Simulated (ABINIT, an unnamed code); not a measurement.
# Quasiparticle gap of KCl (Pm-3m) in ABINIT, part 3 of 3

Aim: the G0W0 gap of KCl (Pm-3m) on LDA, step by step.

ABINIT 10.8.3; LDA and many-body steps on it, plane waves. Known limits of the many-body steps: not at the basis limit; coarse k mesh.

So far. Step 4 (Empty states on the mesh, 4×4×4 mesh, 184 bands): On this mesh the gap is 4.364 eV. Step 5 (Screening, 4×4×4 mesh, 176 bands, screening to 217.7 eV): Local fields lower ε∞ by 15 %. On a Γ-centred mesh this coarse the value itself is usually too large, while a short band sum pulls it down.

## Step 6: Self-energy, 4×4×4 mesh, 176 bands, screening to 217.7 eV

The self-energy is evaluated for the states that the input lists, and the levels follow from it, in one-shot runs by the linearised quasiparticle equation.

This step: G0W0 on LDA, plane waves, norm-conserving pseudopotentials.

The input, run.abi:

```
acell 3*1.0 Angstrom
rprim 
  3.839196000000 0.000000000000 0.000000000000
  0.000000000000 3.839196000000 0.000000000000
  0.000000000000 0.000000000000 3.839196000000
ntypat 2
znucl 19 17
natom 2
typat 1 2
xred 
  0.000000000000 0.000000000000 0.000000000000
  0.500000000000 0.500000000000 0.500000000000
pp_dirpath "pseudos"
pseudos "K.upf, Cl.upf"
ecut 32
ngkpt 4 4 4
nshiftk 1
shiftk 0 0 0
kptopt 1
chksymbreak 0
istwfk *1
occopt 1
irdwfk 1
optdriver 4
nband 176
gwcalctyp 0
ecutsigx 32
symsigma 1
nkptgw 2
kptgw 
  0.5000000000 0.5000000000 0.0000000000
  0.0000000000 0.0000000000 0.0000000000
bdgw 
  6 10
  6 11
ecuteps 8
irdscr 1
ppmodel 1
indata_prefix "in"
outdata_prefix "out"
tmpdata_prefix "tmp"
```

Run with:

```sh
OMP_NUM_THREADS=1 mpirun -n 4 abinit run.abi > log
```

Numbers of over 12 decimals in the logs are rounded to 6 here.

Output:

```text
.Version 10.8.3 of ABINIT. v10.8.2 released Aug 2026.

 Symmetries : space group Pm -3 m (#221); Bravais cP (primitive cubic)
[... echo of the input left out ...]
== DATASET  1 ==================================================================
-   mpi_nproc: 4, omp_nthreads: 1 (-1 if OMP is not activated)

--- !DatasetInfo
iteration_state: {dtset: 1, }
dimensions: {natom: 2, nkpt: 10, mband: 176, nsppol: 1, nspinor: 1, nspden: 1, mpw: 3362, }
cutoff_energies: {ecut:  32.0, pawecutdg:  -1.0, }
electrons: {nelect:   1.60000000E+01, charge:   0.00000000E+00, occopt:   1.00000000E+00, tsmear:   1.00000000E-02, }

 SIGMA: Calculation of the GW corrections

 Based on a program developped by R.W. Godby, V. Olevano, G. Onida, and L. Reining.
 Incorporated in ABINIT by V. Olevano, G.-M. Rignanese, and M. Torrent.
.Using double precision arithmetic ; gwpc =  8

[... cell and pseudopotentials left out ...]
--------------------------------------------------------------------------------

 ==== K-mesh for the wavefunctions ====
 Number of points in the irreducible wedge :    10
[... list of points left out ...]
 Together with 48 symmetry operations and time-reversal symmetry
 yields    64 points in the full Brillouin Zone.

 ==== Q-mesh for screening function ====
 Number of points in the irreducible wedge :    10
[... list of points left out ...]
 Together with 48 symmetry operations and time-reversal symmetry
 yields    64 points in the full Brillouin Zone.

 vcoul_init : cutoff-mode = AUXILIARY_FUNCTION
 q-points for optical limit:   1
     1)      0.000010    0.000020    0.000030
 setmesh: FFT mesh size selected  =    40x   40x   40
          total number of points  =        64000

 Number of electrons calculated from density =   16.0000; Expected =   16.0000
 average of density, n =  0.041899
 r_s =    1.7861
 omega_plasma =   19.7450 [eV]

 === KS Band Gaps ===
  >>>> For spin  1
   Minimum direct gap =   4.5754 [eV], located at k-point      :   0.0000  0.0000  0.0000
   Fundamental gap    =   4.3641 [eV], Top of valence bands at :   0.5000  0.5000  0.0000
                                       Bottom of conduction at :   0.0000  0.0000  0.0000
 SIGMA fundamental parameters:
 PLASMON POLE MODEL  1
 number of plane-waves for SigmaX                 3287
 number of plane-waves for SigmaC and W            437
 number of plane-waves for wavefunctions          3287
 number of bands                                   176
 number of independent spin polarizations            1
 number of spinorial components                      1
 number of k-points in IBZ                          10
 number of q-points in IBZ                          10
 number of symmetry operations                      48
 number of k-points in BZ                           64
 number of q-points in BZ                           64
 number of frequencies for dSigma/dE                 9
 frequency step for dSigma/dE [eV]                0.25
 number of omega for Sigma on real axis              0
 max omega for Sigma on real axis  [eV]           0.00
 zcut for avoiding poles [eV]                     0.10

 EPSILON^-1 parameters (SCR file):
 dimension of the eps^-1 matrix on file            437
 dimension of the eps^-1 matrix used               437
 number of plane-waves for wavefunctions          3287
 number of bands                                   176
 number of q-points in IBZ                          10
 number of frequencies                               2
 number of real frequencies                          1
 number of imag frequencies                          1

 matrix elements of self-energy operator (all in [eV])

 Perturbative Calculation

--- !SelfEnergy_ee
iteration_state: {dtset: 1, }
kpoint     : [   0.500,    0.500,    0.000, ]
spin       : 1
KS_gap     :    5.807
QP_gap     :    9.301
Delta_QP_KS:    3.493
data: !SigmaeeData |
     Band     E0 <VxcDFT>   SigX SigC(E0)      Z dSigC/dE  Sig(E)    E-E0       E
        6  -0.527 -13.141 -17.932   2.116   0.796  -0.256 -15.272  -2.130  -2.657
        7  -0.527 -13.141 -17.932   2.116   0.796  -0.256 -15.272  -2.130  -2.657
        8   0.708 -14.212 -18.713   1.924   0.798  -0.254 -16.267  -2.055  -1.347
        9   6.515  -8.500  -3.630  -3.200   0.862  -0.160  -7.062   1.439   7.954
       10   7.678  -9.675  -4.394  -3.319   0.857  -0.167  -7.995   1.680   9.358

--- !SelfEnergy_ee
iteration_state: {dtset: 1, }
kpoint     : [   0.000,    0.000,    0.000, ]
spin       : 1
KS_gap     :    4.575
QP_gap     :    7.767
Delta_QP_KS:    3.192
data: !SigmaeeData |
     Band     E0 <VxcDFT>   SigX SigC(E0)      Z dSigC/dE  Sig(E)    E-E0       E
        6   0.497 -14.027 -18.565   1.949   0.798  -0.253 -16.093  -2.066  -1.569
        7   0.497 -14.027 -18.565   1.949   0.798  -0.253 -16.093  -2.066  -1.569
        8   0.497 -14.027 -18.565   1.949   0.798  -0.253 -16.093  -2.066  -1.569
        9   5.072  -8.504  -3.956  -3.236   0.858  -0.165  -7.378   1.126   6.198
       10   6.950  -8.940  -3.847  -3.198   0.861  -0.162  -7.309   1.631   8.581
       11   6.950  -8.940  -3.847  -3.198   0.861  -0.162  -7.309   1.631   8.581

== END DATASET(S) ==============================================================
================================================================================

 -outvars: echo values of variables after computation  --------
           etotal      0.0000000000E+00
            nband         176
             nkpt          10
          spgroup         221
 [... the other variables as echoed above ...]

 Calculation completed.
```

Hardware: 4 MPI ranks of Arm Neoverse V1, shared host.

This step gave:

```
G0W0 gap on the points computed              : 7.545 eV
starting gap on the mesh                     : 4.364 eV
k of the valence top                         : 0.5, 0.5, 0
k of the conduction bottom                   : 0, 0, 0
Z at the valence top                         : 0.798
Z at the conduction bottom                   : 0.858
least direct G0W0 gap on the computed points : 7.767 eV
```

The gap on the mesh goes from 4.36 eV to 7.54 eV, a correction of +3.18 eV.

Limits: finite bands, cutoff and mesh; coarse k mesh. v1 is the top filled band, c1 the lowest empty one. Levels before and after the correction, in eV, zero at the valence-band top of each column:

|  | conduction bottom | valence top |
| --- | --- | --- |
| Kohn-Sham | 4.36 | 0.00 |
| G0W0 | 7.54 | 0.00 |

```csv
,level,energy (eV)
Kohn-Sham,(0.5 0.5 0) v3-v2,-1.235
Kohn-Sham,(0.5 0.5 0) v1,0.000
Kohn-Sham,(0.5 0.5 0) c1,5.807
Kohn-Sham,(0.5 0.5 0) c2,6.971
Kohn-Sham,Γ v3-v1,-0.211
Kohn-Sham,Γ c1,4.364
Kohn-Sham,Γ c2-c3,6.242
G0W0,(0.5 0.5 0) v3-v2,-1.310
G0W0,(0.5 0.5 0) v1,0.000
G0W0,(0.5 0.5 0) c1,9.301
G0W0,(0.5 0.5 0) c2,10.705
G0W0,Γ v3-v1,-0.222
G0W0,Γ c1,7.545
G0W0,Γ c2-c3,9.928
```

## Step 8: Summary of results

```json
{
  "LDA gap": "4.36 eV, indirect",
  "G0W0 gap on the mesh": "7.54 eV",
  "GW settings": "4×4×4 mesh, 176 bands, screening to 217.7 eV, Godby-Needs plasmon pole",
  "known limits": "not at the basis limit; coarse k mesh"
}
```

G0W0 moves the gap on the mesh from 4.36 eV to 7.54 eV (+3.18 eV), with Z of 0.80 and 0.86 at the edges. Local fields lower the RPA ε∞ on this mesh from 2.99 to 2.53; a Γ-centred mesh this coarse tends to raise both, most where the direct gap is narrow, while a short band sum lowers them. Only 2 of the mesh's irreducible points were corrected, so a valley elsewhere could overtake. Bands and cutoff are finite, so the gap is not at the basis limit. The miss can reach some tenths of an eV and take either sign; the mesh is an error of its own. In the G0W0 run levels were corrected at 2 k points alone, so a gap called «on the mesh» is the least over those, and an edge elsewhere would be missed. The 4×4×4 mesh is coarse for this cell, which bears on the long-range parts of exchange and screening.

[Paths, hosts, dates, memory and timing lines, banners, echoed tables and standing remarks are left out of the program output.]

[Logs are printed without paths, hosts, clocks, repeated set-up lines and the standing remarks that a program may print on its own settings, such as how far it seeks lower states.]

[Runs of the session that timed out or met a known fault of the program may be left out.]

[Hosts, paths, dates, database ids (printed as entryN), source tags and the programs' standing remarks are cut or masked in the printed files.]

[G0W0 gaps are taken among the corrected bands and points alone; a level outside them can change the order at an edge.]

[Where the unnamed code stands beside ABINIT at settings called matched, ABINIT's density can come from a denser mesh and the files from another edition; pairs whose starting gaps differed by over 0.03 eV were left out, so agreement reads better than it is.]
